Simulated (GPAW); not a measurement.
**A GW run on InP (F-43m) in GPAW, with inputs changed**

A base run on InP (F-43m), then changed inputs.

Calculated with GPAW 26.7.0; PBE and many-body steps on it, plane waves.

The database entry behind the starting cell differs from later determinations by our own check (0.1 to 0.3 % short, probably kX units), so it need not match the best structure at ambient conditions.

### 1. Set-up

Symmetry: F-43m, No. 216, cubic system. The conventional cell has a = 5.861 Å, b = 5.861 Å, c = 5.861 Å, α = 90.00°, β = 90.00°, γ = 90.00°. Nearest to In lie 4 P at 2.54 Å. Nearest to P lie 4 In at 2.54 Å. Farther neighbours are not listed.

As a file:

```cif
data_structure
_symmetry_space_group_name_H-M 'F-43m'
_symmetry_Int_Tables_number 216
_cell_length_a 5.8610
_cell_length_b 5.8610
_cell_length_c 5.8610
_cell_angle_alpha 90.000
_cell_angle_beta 90.000
_cell_angle_gamma 90.000
_cell_volume 201.33
loop_
_atom_site_label
_atom_site_type_symbol
_atom_site_symmetry_multiplicity
_atom_site_Wyckoff_symbol
_atom_site_fract_x
_atom_site_fract_y
_atom_site_fract_z
_atom_site_occupancy
In1 In 4 a 0.00000 0.00000 0.00000 1
P1 P 4 d 0.25000 0.25000 0.75000 1
```

The cell and positions come from the Crystallography Open Database and are kept as given unless a step says otherwise.

### 2. Base

This step: GPAW 26.7.0; G0W0 on PBE, plane waves, PAW.

G0W0 replaces the xc potential by the self-energy, built once from these orbitals. Only a window of levels is corrected, while the sums run over the empty bands that the input names.

The input, run.py:

```python
import json
import numpy as np
from gpaw.mpi import world
from gpaw.response.g0w0 import G0W0

gw = G0W0('full.gpw',
    filename='gw',
    kpts=[0],
    bands=(7, 11),
    ecut=90,
    nbands=97,
    integrate_gamma='WS',
    ppa=True)
gw.calculate()
res = {mode: {k: v for k, v in r.items() if k != 'sigma_eskwn'}
       for mode, r in gw.all_results.items()}

if world.rank == 0:
    with open('result.json', 'w') as f:
        json.dump(res, f, default=lambda x: x.tolist())
```

On the command line:

```bash
mpirun -n 4 gpaw python run.py
```

Numbers of over 12 decimals in the logs are rounded to 6 here.

Output:

```text
Using integrator: PointIntegrator
FrequencyGridDescriptor(from 0.000+0.000j to 0.000+27.211j eV, 2 points)
Nonperiodic BCs:  [False False False]
Using integrator: PointIntegrator
FrequencyGridDescriptor(from 0.000+0.000j to 0.000+27.211j eV, 2 points)
Nonperiodic BCs:  [False False False]
  ___  _ _ _
 |   || | | |
 | | || | | |
 |__ ||_____|
 |___|

BZ k-points: Symmetries present (total): 24

  [... matrices ...]
216 k-points: 6 x 6 x 6 Monkhorst-Pack grid + [1/12,1/12,1/12]
16 k-points in the irreducible part of the Brillouin zone
       k-points in crystal coordinates                weights
   0:     0.00000000    0.00000000    0.00000000          1/216
   1:     0.16666667    0.16666667    0.00000000          6/216
   2:     0.16666667    0.16666667    0.16666667          8/216
   3:     0.33333333    0.16666667    0.16666667         12/216
   4:     0.33333333    0.33333333   -0.33333333         12/216
   5:     0.33333333    0.33333333    0.00000000          6/216
   6:     0.33333333    0.33333333    0.16666667         24/216
   7:     0.33333333    0.33333333    0.33333333          8/216
   8:     0.50000000    0.33333333   -0.33333333         24/216
   9:     0.50000000    0.33333333   -0.16666667         12/216
          ...
  15:     0.50000000    0.50000000    0.50000000          4/216

Distributing spins, k-points and bands (1 x 1 x 4) over 4 processes
Number of blocks: 1

Quasi particle states:
k-points (IBZ indices): [0]
Band range: (7, 11)
  [... matrices ...]
Computational parameters:
Plane wave cut-off: 90 eV
Number of bands: 97
Coulomb cutoff: None
Broadening: 0.1 eV

fxc modes: GW
Kernel: RPA
Using Godby-Needs plasmon-pole approximation:
  Fitting energy: i*E0, E0 = 1.000 Hartree
Summing all q:

Calculating screened Coulomb potential
No Coulomb truncation
FrequencyGridDescriptor(from 0.000+0.000j to 0.000+27.211j eV, 2 points)
Removing empty qpoint cache files...

Calculating chi0 body with:
    Ground state adapter containing:
    Number of spins: 1
    Number of kpoints: 216
    Number of irreducible kpoints: 16
    Number of completely occupied states: 9
    Number of partially occupied states: 9
    Occupied states memory: 1.271805 M / cpu

    Linear response parametrization:
    q_c: [1.3877787807814457e-17, 1.3877787807814457e-17, 1.3877787807814457e-17]
    Number of frequency points: 2
    Planewave cutoff: 90.0
    Number of bands: 97
    Number of planewaves: 113
    Broadening (eta): 1e-06
    comm.size: 4
    kncomm.size: 4
    blockcomm.size: 1

    Memory estimate of potentially large arrays:
        chi0_wGG: 0.389679 M / cpu
Integrating chi0 body.

Symmetries of q_c:
    Direct symmetries (Uq -> q): 24
    Indirect symmetries (TUq -> q): 24
In total 48 allowed symmetries.

  [... matrices ...]
16 groups of equivalent kpoints. 92.592593% reduction.

Integral kind: response function
Integrating chi0 head and wings.

Symmetries of q_c:
    Direct symmetries (Uq -> q): 24
    Indirect symmetries (TUq -> q): 24
In total 48 allowed symmetries.

  [... matrices ...]
16 groups of equivalent kpoints. 92.592593% reduction.

Integral kind: response function wings

Calculating chi0 body with:
    Ground state adapter containing:
    Number of spins: 1
    Number of kpoints: 216
    Number of irreducible kpoints: 16
    Number of completely occupied states: 9
    Number of partially occupied states: 9
[... the further q-points ...]

Results:
f:      Occupation numbers
eps:     KS-eigenvalues [eV]
vxc:     KS vxc [eV]
exx:     Exact exchange [eV]
sigma:   Self-energies [eV]
dsigma:  Self-energy derivatives
Z:       Renormalization factors
qp:      QP-energies [eV]

k-point 0 (0): (0.000, 0.000, 0.000)                GW
band       f     eps     vxc     exx   sigma  dsigma       Z      qp
                                                                   GW
   7   1.000   4.919 -15.136 -16.678   1.127  -0.284   0.779   4.596
   8   1.000   4.919 -15.136 -16.678   1.127  -0.284   0.779   4.596
   9   0.000   5.627 -14.063 -10.390  -3.261  -0.259   0.794   5.954
  10   0.000   8.984 -11.569  -7.135  -4.054  -0.258   0.795   9.286
```

Elapsed: 1.8 min, on 4 MPI ranks of Intel Xeon Platinum 8259CL at 2.50GHz (Skylake/Cascade Lake), shared host; peak memory 1.6 GiB; 7 min of CPU time.

This step gave:

```
G0W0 gap on the points computed              : 1.358 eV
least direct G0W0 gap on the computed points : 1.358 eV
Z at the valence top                         : 0.7785
Z at the conduction bottom                   : 0.7941
starting gap on the mesh                     : 0.7081 eV
k of the valence top                         : 0, 0, 0
k of the conduction bottom                   : 0, 0, 0
```

The gap on the mesh goes from 0.71 eV to 1.36 eV, a correction of +0.65 eV.

### 3. Treatment of q = 0

run.py, as its differences from that of step 2:

```diff
@@ -9,5 +9,5 @@
     bands=(7, 11),
-    ecut=90,
-    nbands=97,
-    integrate_gamma='WS',
+    ecut=120,
+    nbands=150,
+    integrate_gamma='sphere',
     ppa=True)
```

On the command line:

```bash
mpirun -n 4 gpaw python run.py
```

Output:

```text
Using integrator: PointIntegrator
FrequencyGridDescriptor(from 0.000+0.000j to 0.000+27.211j eV, 2 points)
Nonperiodic BCs:  [False False False]
Using integrator: PointIntegrator
FrequencyGridDescriptor(from 0.000+0.000j to 0.000+27.211j eV, 2 points)
Nonperiodic BCs:  [False False False]
  ___  _ _ _
 |   || | | |
 | | || | | |
 |__ ||_____|
 |___|

BZ k-points: Symmetries present (total): 24

  [... matrices ...]
216 k-points: 6 x 6 x 6 Monkhorst-Pack grid + [1/12,1/12,1/12]
16 k-points in the irreducible part of the Brillouin zone
       k-points in crystal coordinates                weights
   0:     0.00000000    0.00000000    0.00000000          1/216
   1:     0.16666667    0.16666667    0.00000000          6/216
   2:     0.16666667    0.16666667    0.16666667          8/216
[...]
9:     0.50000000    0.33333333   -0.16666667         12/216
          ...
  15:     0.50000000    0.50000000    0.50000000          4/216

Distributing spins, k-points and bands (1 x 1 x 4) over 4 processes
Number of blocks: 1

Quasi particle states:
k-points (IBZ indices): [0]
Band range: (7, 11)
  [... matrices ...]
Computational parameters:
Plane wave cut-off: 120 eV
Number of bands: 150
Coulomb cutoff: None
Broadening: 0.1 eV

fxc modes: GW
Kernel: RPA
Using Godby-Needs plasmon-pole approximation:
  Fitting energy: i*E0, E0 = 1.000 Hartree
Summing all q:

Calculating screened Coulomb potential
No Coulomb truncation
FrequencyGridDescriptor(from 0.000+0.000j to 0.000+27.211j eV, 2 points)
Removing empty qpoint cache files...

Calculating chi0 body with:
    Ground state adapter containing:
    Number of spins: 1
    Number of kpoints: 216
    Number of irreducible kpoints: 16
    Number of completely occupied states: 9
    Number of partially occupied states: 9
    Occupied states memory: 1.271805 M / cpu

    Linear response parametrization:
    q_c: [1.3877787807814457e-17, 1.3877787807814457e-17, 1.3877787807814457e-17]
    Number of frequency points: 2
    Planewave cutoff: 120.0
    Number of bands: 150
    Number of planewaves: 169
    Broadening (eta): 1e-06
    comm.size: 4
    kncomm.size: 4
    blockcomm.size: 1

    Memory estimate of potentially large arrays:
        chi0_wGG: 0.871613 M / cpu
Integrating chi0 body.

Symmetries of q_c:
    Direct symmetries (Uq -> q): 24
    Indirect symmetries (TUq -> q): 24
In total 48 allowed symmetries.

  [... matrices ...]
16 groups of equivalent kpoints. 92.592593% reduction.

Integral kind: response function
Integrating chi0 head and wings.

Symmetries of q_c:
    Direct symmetries (Uq -> q): 24
    Indirect symmetries (TUq -> q): 24
In total 48 allowed symmetries.

  [... matrices ...]
16 groups of equivalent kpoints. 92.592593% reduction.

Integral kind: response function wings

Calculating chi0 body with:
    Ground state adapter containing:
    Number of spins: 1
    Number of kpoints: 216
    Number of irreducible kpoints: 16
    Number of completely occupied states: 9
    Number of partially occupied states: 9
[... the further q-points ...]

Results:
f:      Occupation numbers
eps:     KS-eigenvalues [eV]
vxc:     KS vxc [eV]
exx:     Exact exchange [eV]
sigma:   Self-energies [eV]
dsigma:  Self-energy derivatives
Z:       Renormalization factors
qp:      QP-energies [eV]

k-point 0 (0): (0.000, 0.000, 0.000)                GW
band       f     eps     vxc     exx   sigma  dsigma       Z      qp
                                                                   GW
   7   1.000   4.919 -15.136 -16.678   0.894  -0.279   0.782   4.412
   8   1.000   4.919 -15.136 -16.678   0.894  -0.279   0.782   4.412
   9   0.000   5.627 -14.063 -10.390  -3.402  -0.255   0.797   5.842
  10   0.000   8.984 -11.569  -7.135  -4.080  -0.253   0.798   9.266
```

Elapsed: 4.9 min, on 4 MPI ranks; peak memory 1.6 GiB; 20 min of CPU time.

This step gave:

- G0W0 gap on the points computed: 1.430 eV
- least direct G0W0 gap on the computed points: 1.430 eV
- Z at the valence top: 0.7817
- Z at the conduction bottom: 0.7969
- starting gap on the mesh: 0.7081 eV
- k of the valence top: 0, 0, 0
- k of the conduction bottom: 0, 0, 0

Against G0W0 in GPAW (6×6×6 mesh, 97 bands, screening to 90 eV, Godby-Needs plasmon pole), the gap moves by +0.073 eV.

### 4. Point outside the list

run.py, as its differences from that of step 3:

```diff
@@ -7,3 +7,3 @@
     filename='gw',
-    kpts=[0],
+    kpts=[21],
     bands=(7, 11),
@@ -11,3 +11,3 @@
     nbands=150,
-    integrate_gamma='sphere',
+    integrate_gamma='WS',
     ppa=True)
```

On the command line:

```bash
mpirun -n 4 gpaw python run.py
```

Output:

```text
Using integrator: PointIntegrator
FrequencyGridDescriptor(from 0.000+0.000j to 0.000+27.211j eV, 2 points)
Nonperiodic BCs:  [False False False]
Using integrator: PointIntegrator
FrequencyGridDescriptor(from 0.000+0.000j to 0.000+27.211j eV, 2 points)
Nonperiodic BCs:  [False False False]
  ___  _ _ _
 |   || | | |
 | | || | | |
 |__ ||_____|
 |___|

--- the script ended with ---
IndexError: index 21 is out of bounds for axis 0 with size 16
```

The job ended after 15 s (4 MPI ranks; peak memory 0.59 GiB).

The run stopped with an error after 15 s.

The program's words: IndexError: index 21 is out of bounds for axis 0 with size 16

The fault put into this input: point outside the list.

### 5. Side by side

Times are wall times on 4 MPI ranks of Intel Xeon Platinum 8259CL at 2.50GHz (Skylake/Cascade Lake), shared host. The host was busy with other work, so they are no guide to cost.

```csv
run,mesh,bands,screening cutoff (eV),DFT gap (eV),gap on the mesh (eV),direct (eV),time
base,6×6×6,97,90,0.708,1.358,1.358,1.8 min
treatment of q = 0,6×6×6,150,120,0.708,1.430,1.430,4.9 min
```

### 6. Results

| Property | Result |
| --- | --- |
| base | 1.358 eV |
| treatment of q = 0 | 1.430 eV |
| known limits | not at the basis limit; no spin-orbit coupling |

**Reading.** Treatment of q = 0: +0.073 eV against base (keys changed: ecut_chi, nbands and integrate_gamma; the shift is their joint effect). Bands and cutoff are finite, so the gap is not at the basis limit. The miss can reach some tenths of an eV and take either sign; the mesh is an error of its own. These stock PAW sets were not made for GW. In the G0W0 runs levels were corrected at 1 k point alone, so a gap called «on the mesh» is the least over those, and an edge elsewhere would be missed. The many-body steps are scalar-relativistic: spin-orbit coupling is not in them.

[Paths, hosts, dates, memory and timing lines, banners, echoed tables and standing remarks are left out of the program output.]

[Logs are printed without paths, hosts, clocks, repeated set-up lines and the standing remarks that a program may print on its own settings, such as how far it seeks lower states.]

[Runs of the session that timed out or met a known fault of the program may be left out.]

[Hosts, paths, dates, database ids (printed as entryN), source tags and the programs' standing remarks are cut or masked in the printed files.]
